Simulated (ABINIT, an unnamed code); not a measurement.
## How the form of the self-energy moves the gap of GeS (Pnma)

How much does the gap of GeS (Pnma) depend on the approximation to the self-energy?

Main program and level: ABINIT 10.8.3; PBE and many-body steps on it, plane waves.

**The experiments to reproduce.**

- Gap 1.78 eV: optical gap: neutral exciton X, direct transition at Gamma, polarized along armchair; exciton binding not added; photoluminescence and reflectance contrast; 5 K; bulk crystal (“Anisotropic Optical and Vibrational Properties of GeS”, 2021, pmc:8624986).

- Gap 1.778 eV: optical gap: free neutral exciton (X) energy extrapolated to 0 K, armchair polarized, from PL; temperature-dependent photoluminescence, O'Donnell fit; 0 K; bulk crystal (about 50 nm thick flake encapsulated in h-BN) (“Optical properties of orthorhombic germanium sulfide: Unveiling the Anisotropic Nature of Wannier Exciton”, 2023, arxiv:2305.00174).

### 1. The structure

Symmetry: Pnma, No. 62, orthorhombic system. The conventional cell has a = 10.481 Å, b = 3.646 Å, c = 4.299 Å, α = 90.00°, β = 90.00°, γ = 90.00°. Ge has 3 S at 2.44 to 2.45 Å nearest. S has 3 Ge at 2.44 to 2.45 Å nearest. Farther neighbours and most contacts between anions are not listed.

The cell and positions come from the Crystallography Open Database and are kept as given unless a step says otherwise.

### 2. Empty states on the mesh, 1×4×4 mesh, 430 bands

This step: ABINIT 10.8.3; DFT, PBE, plane waves, norm-conserving pseudopotentials.

The sums over transitions need many empty states on a uniform mesh; this step solves for them.

File run.abi:

```
acell 3*1.0 Angstrom
rprim 
  10.481000000000 0.000000000000 0.000000000000
  0.000000000000 3.646000000000 0.000000000000
  0.000000000000 0.000000000000 4.299000000000
ntypat 2
znucl 32 16
natom 8
typat 1 1 1 1 2 2 2 2
xred 
  0.122100000000 0.250000000000 0.127700000000
  0.377900000000 0.750000000000 0.627700000000
  0.622100000000 0.250000000000 0.372300000000
  0.877900000000 0.750000000000 0.872300000000
  0.849500000000 0.250000000000 0.502300000000
  0.650500000000 0.750000000000 0.002300000000
  0.349500000000 0.250000000000 0.997700000000
  0.150500000000 0.750000000000 0.497700000000
pp_dirpath "pseudos"
pseudos "Ge.upf, S.upf"
ecut 56
ngkpt 1 4 4
nshiftk 1
shiftk 0 0 0
kptopt 1
chksymbreak 0
iscf -2
irdden 1
istwfk *1
nband 430
nbdbuf 38
tolwfr 1e-09
nstep 60
prtvol 0
indata_prefix "in"
outdata_prefix "out"
tmpdata_prefix "tmp"
```

Started as:

```console
$ OMP_NUM_THREADS=1 mpirun -n 9 abinit run.abi > log
```

Numbers of over 12 decimals in the logs are rounded to 6 here.

Log:

```text
.Version 10.8.3 of ABINIT. v10.8.2 released Aug 2026.

 Symmetries : space group Pn m a (# 62); Bravais oP (primitive ortho.)
[... echo of the input left out ...]
== DATASET  1 ==================================================================
-   mpi_nproc: 9, omp_nthreads: 1 (-1 if OMP is not activated)

--- !DatasetInfo
iteration_state: {dtset: 1, }
dimensions: {natom: 8, nkpt: 9, mband: 430, nsppol: 1, nspinor: 1, nspden: 1, mpw: 22228, }
cutoff_energies: {ecut:  56.0, pawecutdg:  -1.0, }
[...]
3.39508    3.39909    3.40258    3.40273    3.40699    3.40877    3.41782    3.43397
   3.43446    3.44963    3.45008    3.45405    3.45805    3.46282    3.46952    3.47188
   3.47604    3.51023    3.53514    3.53822    3.53894    3.54219
 prteigrs : prtvol=0 or 1, do not print more k-points.

== END DATASET(S) ==============================================================
================================================================================

 -outvars: echo values of variables after computation  --------
            nband         430
             nkpt           9
          spgroup          62
 [... the other variables as echoed above ...]

 Calculation completed.
```

It took 13 min on 9 MPI ranks of Arm Neoverse V1, shared host; peak memory 2.6 GiB.

Numbers from this step:

```
gap                                                           : 1.131 eV
k of the valence top                                          : 0, 0, 0
k of the conduction bottom                                    : 0, 0, 0
least direct gap                                              : 1.131 eV
k points computed                                             : 9
lowest point of the top converged band, above the valence top : 83.2924 eV
```

On this mesh the gap is 1.131 eV.

The density comes from a self-consistent run that is not shown.

### 3. Screening, 1×4×4 mesh, 193 bands, screening to 141.5 eV

The RPA dielectric matrix is built and inverted for each q.

This step: RPA screening on PBE, plane waves, norm-conserving pseudopotentials.

run.abi, as its differences from that of step 2:

```diff
@@ -26,10 +26,11 @@
 chksymbreak 0
-iscf -2
-irdden 1
 istwfk *1
-nband 430
-nbdbuf 38
-tolwfr 1e-09
-nstep 60
-prtvol 0
+occopt 1
+irdwfk 1
+optdriver 3
+nband 193
+ecuteps 5.2
+inclvkb 2
+awtr 1
+symchi 1
 indata_prefix "in"
```

Started as:

```console
$ OMP_NUM_THREADS=1 mpirun -n 16 abinit run.abi > log
```

Log:

```text
.Version 10.8.3 of ABINIT. v10.8.2 released Aug 2026.

 Symmetries : space group Pn m a (# 62); Bravais oP (primitive ortho.)
[... echo of the input left out ...]
== DATASET  1 ==================================================================
-   mpi_nproc: 16, omp_nthreads: 1 (-1 if OMP is not activated)

--- !DatasetInfo
iteration_state: {dtset: 1, }
dimensions: {natom: 8, nkpt: 9, mband: 193, nsppol: 1, nspinor: 1, nspden: 1, mpw: 22228, }
cutoff_energies: {ecut:  56.0, pawecutdg:  -1.0, }
electrons: {nelect:   1.12000000E+02, charge:   0.00000000E+00, occopt:   1.00000000E+00, tsmear:   1.00000000E-02, }

 SCREENING: Calculation of the susceptibility and dielectric matrices

 Based on a program developped by R.W. Godby, V. Olevano, G. Onida, and L. Reining.
 Incorporated in ABINIT by V. Olevano, G.-M. Rignanese, and M. Torrent.
.Using double precision arithmetic ; gwpc =  8

[... cell and pseudopotentials left out ...]
--------------------------------------------------------------------------------

 ==== K-mesh for the wavefunctions ====
 Number of points in the irreducible wedge :     9
[... list of points left out ...]
 Together with  8 symmetry operations and time-reversal symmetry
 yields    16 points in the full Brillouin Zone.

 ==== Q-mesh for the screening function ====
 Number of points in the irreducible wedge :     9
[... list of points left out ...]
 Together with  8 symmetry operations and time-reversal symmetry
 yields    16 points in the full Brillouin Zone.

 setmesh: FFT mesh size selected  =    90x   32x   36
          total number of points  =       103680

 vcoul_init : cutoff-mode = AUXILIARY_FUNCTION
 q-points for optical limit:   1
     1)      0.000010    0.000020    0.000030

- screening: taking advantage of time-reversal symmetry
- Maximum band index for partially occupied states nbvw = 56
- Remaining bands to be divided among processors   nbcw = 137
- Number of bands treated by each node ~8

 Number of electrons calculated from density =  112.0000; Expected =  112.0000
 average of density, n =  0.101026
 r_s =    1.3320
 omega_plasma =   30.6601 [eV]

 calculating chi0 at frequencies [eV] :
  1    0.000000E+00    0.000000E+00
  2    0.000000E+00    3.066005E+01

--------------------------------------------------------------------------------
  q-point number  1        q = ( 0.000000, 0.000000, 0.000000) [r.l.u.]
--------------------------------------------------------------------------------
[... chi0 elements left out ...]
 For q-point:  0.000010 0.000020 0.000030
  dielectric constant =  11.8234
  dielectric constant without local fields =  13.6745

  Average fulfillment of the sum rule on Im[epsilon] for q-point    1 :     33.95  [%]
[... wings left out ...]
  q-point number  2        q = ( 0.000000, 0.250000, 0.000000) [r.l.u.]
--------------------------------------------------------------------------------
[... chi0 elements left out ...]
  Average fulfillment of the sum rule on Im[epsilon] for q-point    2 :     35.22  [%]

 [... 7 further q-points ...]
```

Elapsed: 5.2 min, on 16 MPI ranks; peak memory 21 GiB.

This step gave:

| Item | Value |
| --- | --- |
| ε∞ with local fields, on this mesh, along the program's q direction | 11.82 |
| the same without local fields | 13.67 |
| plasma frequency | 30.66 eV |
| plane waves in the screening matrix | 635 |

Local fields lower ε∞ by 14 %. On a Γ-centred mesh this coarse the value itself is usually too large, while a short band sum pulls it down.

### 4. G0W0, Godby-Needs plasmon pole

The self-energy is evaluated for the states that the input lists, and the levels follow from it, in one-shot runs by the linearised quasiparticle equation.

This step: G0W0 on PBE, plane waves, norm-conserving pseudopotentials.

run.abi, as its differences from that of step 3:

```diff
@@ -29,8 +29,15 @@
 irdwfk 1
-optdriver 3
+optdriver 4
 nband 193
+gwcalctyp 0
+ecutsigx 56
+symsigma 1
+nkptgw 1
+kptgw 
+  0.0000000000 0.0000000000 0.0000000000
+bdgw 
+  55 58
 ecuteps 5.2
-inclvkb 2
-awtr 1
-symchi 1
+irdscr 1
+ppmodel 1
 indata_prefix "in"
```

Log:

```text
.Version 10.8.3 of ABINIT. v10.8.2 released Aug 2026.

 Symmetries : space group Pn m a (# 62); Bravais oP (primitive ortho.)
[... echo of the input left out ...]
== DATASET  1 ==================================================================
-   mpi_nproc: 16, omp_nthreads: 1 (-1 if OMP is not activated)

--- !DatasetInfo
iteration_state: {dtset: 1, }
dimensions: {natom: 8, nkpt: 9, mband: 193, nsppol: 1, nspinor: 1, nspden: 1, mpw: 22228, }
cutoff_energies: {ecut:  56.0, pawecutdg:  -1.0, }
electrons: {nelect:   1.12000000E+02, charge:   0.00000000E+00, occopt:   1.00000000E+00, tsmear:   1.00000000E-02, }

 SIGMA: Calculation of the GW corrections

 Based on a program developped by R.W. Godby, V. Olevano, G. Onida, and L. Reining.
 Incorporated in ABINIT by V. Olevano, G.-M. Rignanese, and M. Torrent.
.Using double precision arithmetic ; gwpc =  8

[... cell and pseudopotentials left out ...]
--------------------------------------------------------------------------------

 ==== K-mesh for the wavefunctions ====
 Number of points in the irreducible wedge :     9
[... list of points left out ...]
 Together with  8 symmetry operations and time-reversal symmetry
 yields    16 points in the full Brillouin Zone.

 ==== Q-mesh for screening function ====
 Number of points in the irreducible wedge :     9
[... list of points left out ...]
 Together with  8 symmetry operations and time-reversal symmetry
 yields    16 points in the full Brillouin Zone.

 vcoul_init : cutoff-mode = AUXILIARY_FUNCTION
 q-points for optical limit:   1
     1)      0.000010    0.000020    0.000030
 setmesh: FFT mesh size selected  =   144x   50x   60
          total number of points  =       432000

 Number of electrons calculated from density =  112.0000; Expected =  112.0000
 average of density, n =  0.101026
 r_s =    1.3320
 omega_plasma =   30.6601 [eV]

 === KS Band Gaps ===
  >>>> For spin  1
   Minimum direct gap =   1.1306 [eV], located at k-point      :   0.0000  0.0000  0.0000
   Fundamental gap    =   1.1306 [eV], Top of valence bands at :   0.0000  0.0000  0.0000
                                       Bottom of conduction at :   0.0000  0.0000  0.0000
 SIGMA fundamental parameters:
 PLASMON POLE MODEL  1
 number of plane-waves for SigmaX                22179
 number of plane-waves for SigmaC and W            635
 number of plane-waves for wavefunctions         22179
 number of bands                                   193
 number of independent spin polarizations            1
 number of spinorial components                      1
 number of k-points in IBZ                           9
 number of q-points in IBZ                           9
 number of symmetry operations                       8
 number of k-points in BZ                           16
 number of q-points in BZ                           16
 number of frequencies for dSigma/dE                 9
 frequency step for dSigma/dE [eV]                0.25
 number of omega for Sigma on real axis              0
 max omega for Sigma on real axis  [eV]           0.00
 zcut for avoiding poles [eV]                     0.10

 EPSILON^-1 parameters (SCR file):
 dimension of the eps^-1 matrix on file            635
 dimension of the eps^-1 matrix used               635
 number of plane-waves for wavefunctions         22179
 number of bands                                   193
 number of q-points in IBZ                           9
 number of frequencies                               2
 number of real frequencies                          1
 number of imag frequencies                          1

 matrix elements of self-energy operator (all in [eV])

 Perturbative Calculation

--- !SelfEnergy_ee
iteration_state: {dtset: 1, }
kpoint     : [   0.000,    0.000,    0.000, ]
spin       : 1
KS_gap     :    1.131
QP_gap     :    1.691
Delta_QP_KS:    0.560
data: !SigmaeeData |
     Band     E0 <VxcDFT>   SigX SigC(E0)      Z dSigC/dE  Sig(E)    E-E0       E
       55   4.583 -12.823 -15.086   1.950   0.774  -0.292 -13.065  -0.242   4.341
       56   5.423 -13.494 -15.302   1.641   0.775  -0.290 -13.624  -0.130   5.293
       57   6.554 -11.378  -7.293  -3.543   0.794  -0.259 -10.948   0.430   6.984
       58   8.008 -11.105  -6.965  -3.637   0.795  -0.258 -10.705   0.400   8.408

== END DATASET(S) ==============================================================
================================================================================

 -outvars: echo values of variables after computation  --------
           etotal      0.0000000000E+00
            nband         193
             nkpt           9
          spgroup          62
 [... the other variables as echoed above ...]

 Calculation completed.
```

Elapsed: 18 s, on 16 MPI ranks; peak memory 8.6 GiB.

This step gave:

| Quantity | Value |
| --- | --- |
| G0W0 gap on the points computed | 1.691 eV |
| starting gap on the mesh | 1.131 eV |
| k of the valence top | 0, 0, 0 |
| k of the conduction bottom | 0, 0, 0 |
| Z at the valence top | 0.775 |
| Z at the conduction bottom | 0.794 |
| least direct G0W0 gap on the computed points | 1.691 eV |

The gap on the mesh goes from 1.13 eV to 1.69 eV, a correction of +0.56 eV.

### 5. G0W0, Hybertsen-Louie plasmon pole

run.abi, as its differences from that of step 4:

```diff
@@ -41,3 +41,3 @@
 irdscr 1
-ppmodel 1
+ppmodel 2
 indata_prefix "in"
```

Log:

```text
.Version 10.8.3 of ABINIT. v10.8.2 released Aug 2026.

 Symmetries : space group Pn m a (# 62); Bravais oP (primitive ortho.)
[... echo of the input left out ...]
== DATASET  1 ==================================================================
-   mpi_nproc: 16, omp_nthreads: 1 (-1 if OMP is not activated)

--- !DatasetInfo
iteration_state: {dtset: 1, }
dimensions: {natom: 8, nkpt: 9, mband: 193, nsppol: 1, nspinor: 1, nspden: 1, mpw: 22228, }
cutoff_energies: {ecut:  56.0, pawecutdg:  -1.0, }
electrons: {nelect:   1.12000000E+02, charge:   0.00000000E+00, occopt:   1.00000000E+00, tsmear:   1.00000000E-02, }

 SIGMA: Calculation of the GW corrections

 Based on a program developped by R.W. Godby, V. Olevano, G. Onida, and L. Reining.
 Incorporated in ABINIT by V. Olevano, G.-M. Rignanese, and M. Torrent.
.Using double precision arithmetic ; gwpc =  8

[... cell and pseudopotentials left out ...]
--------------------------------------------------------------------------------

 ==== K-mesh for the wavefunctions ====
 Number of points in the irreducible wedge :     9
[... list of points left out ...]
 Together with  8 symmetry operations and time-reversal symmetry
 yields    16 points in the full Brillouin Zone.

 ==== Q-mesh for screening function ====
 Number of points in the irreducible wedge :     9
[... list of points left out ...]
 Together with  8 symmetry operations and time-reversal symmetry
 yields    16 points in the full Brillouin Zone.

 vcoul_init : cutoff-mode = AUXILIARY_FUNCTION
 q-points for optical limit:   1
     1)      0.000010    0.000020    0.000030
 setmesh: FFT mesh size selected  =   144x   50x   60
          total number of points  =       432000

 Number of electrons calculated from density =  112.0000; Expected =  112.0000
[...]
number of k-points in IBZ                           9
 number of q-points in IBZ                           9
 number of symmetry operations                       8
 number of k-points in BZ                           16
 number of q-points in BZ                           16
 number of frequencies for dSigma/dE                 9
 frequency step for dSigma/dE [eV]                0.25
 number of omega for Sigma on real axis              0
 max omega for Sigma on real axis  [eV]           0.00
 zcut for avoiding poles [eV]                     0.10

 EPSILON^-1 parameters (SCR file):
 dimension of the eps^-1 matrix on file            635
 dimension of the eps^-1 matrix used               635
 number of plane-waves for wavefunctions         22179
 number of bands                                   193
 number of q-points in IBZ                           9
 number of frequencies                               2
 number of real frequencies                          1
 number of imag frequencies                          1

 matrix elements of self-energy operator (all in [eV])

 Perturbative Calculation

--- !SelfEnergy_ee
iteration_state: {dtset: 1, }
kpoint     : [   0.000,    0.000,    0.000, ]
spin       : 1
KS_gap     :    1.131
QP_gap     :    1.671
Delta_QP_KS:    0.541
data: !SigmaeeData |
     Band     E0 <VxcDFT>   SigX SigC(E0)      Z dSigC/dE  Sig(E)    E-E0       E
       55   4.583 -12.823 -15.086   1.558   0.853  -0.172 -13.424  -0.601   3.982
       56   5.423 -13.494 -15.302   1.282   0.854  -0.171 -13.944  -0.450   4.973
       57   6.554 -11.378  -7.293  -3.980   0.862  -0.161 -11.287   0.091   6.645
       58   8.008 -11.105  -6.965  -3.969   0.864  -0.158 -10.958   0.148   8.156

== END DATASET(S) ==============================================================
================================================================================

 -outvars: echo values of variables after computation  --------
           etotal      0.0000000000E+00
            nband         193
             nkpt           9
          spgroup          62
 [... the other variables as echoed above ...]

 Calculation completed.
```

Wall time 18 s (16 MPI ranks); peak memory 7.8 GiB; 4.7 min of CPU time.

Numbers from this step:

| Property | Result |
| --- | --- |
| G0W0 gap on the points computed | 1.672 eV |
| starting gap on the mesh | 1.131 eV |
| k of the valence top | 0, 0, 0 |
| k of the conduction bottom | 0, 0, 0 |
| Z at the valence top | 0.854 |
| Z at the conduction bottom | 0.862 |
| least direct G0W0 gap on the computed points | 1.672 eV |

Against G0W0 in ABINIT (1×4×4 mesh, 193 bands, screening to 141.5 eV, Godby-Needs plasmon pole), the gap moves by −0.019 eV.

(Part 1 of 2 ends here.)

[Paths, hosts, dates, memory and timing lines, banners, echoed tables and standing remarks are left out of the program output.]

[Logs are printed without paths, hosts, clocks, repeated set-up lines and the standing remarks that a program may print on its own settings, such as how far it seeks lower states.]

[Runs of the session that timed out or met a known fault of the program may be left out.]

[Hosts, paths, dates, database ids (printed as entryN), source tags and the programs' standing remarks are cut or masked in the printed files.]

[G0W0 gaps are taken among the corrected bands and points alone; a level outside them can change the order at an edge.]

[Where the unnamed code stands beside ABINIT at settings called matched, ABINIT's density can come from a denser mesh and the files from another edition; pairs whose starting gaps differed by over 0.03 eV were left out, so agreement reads better than it is.]
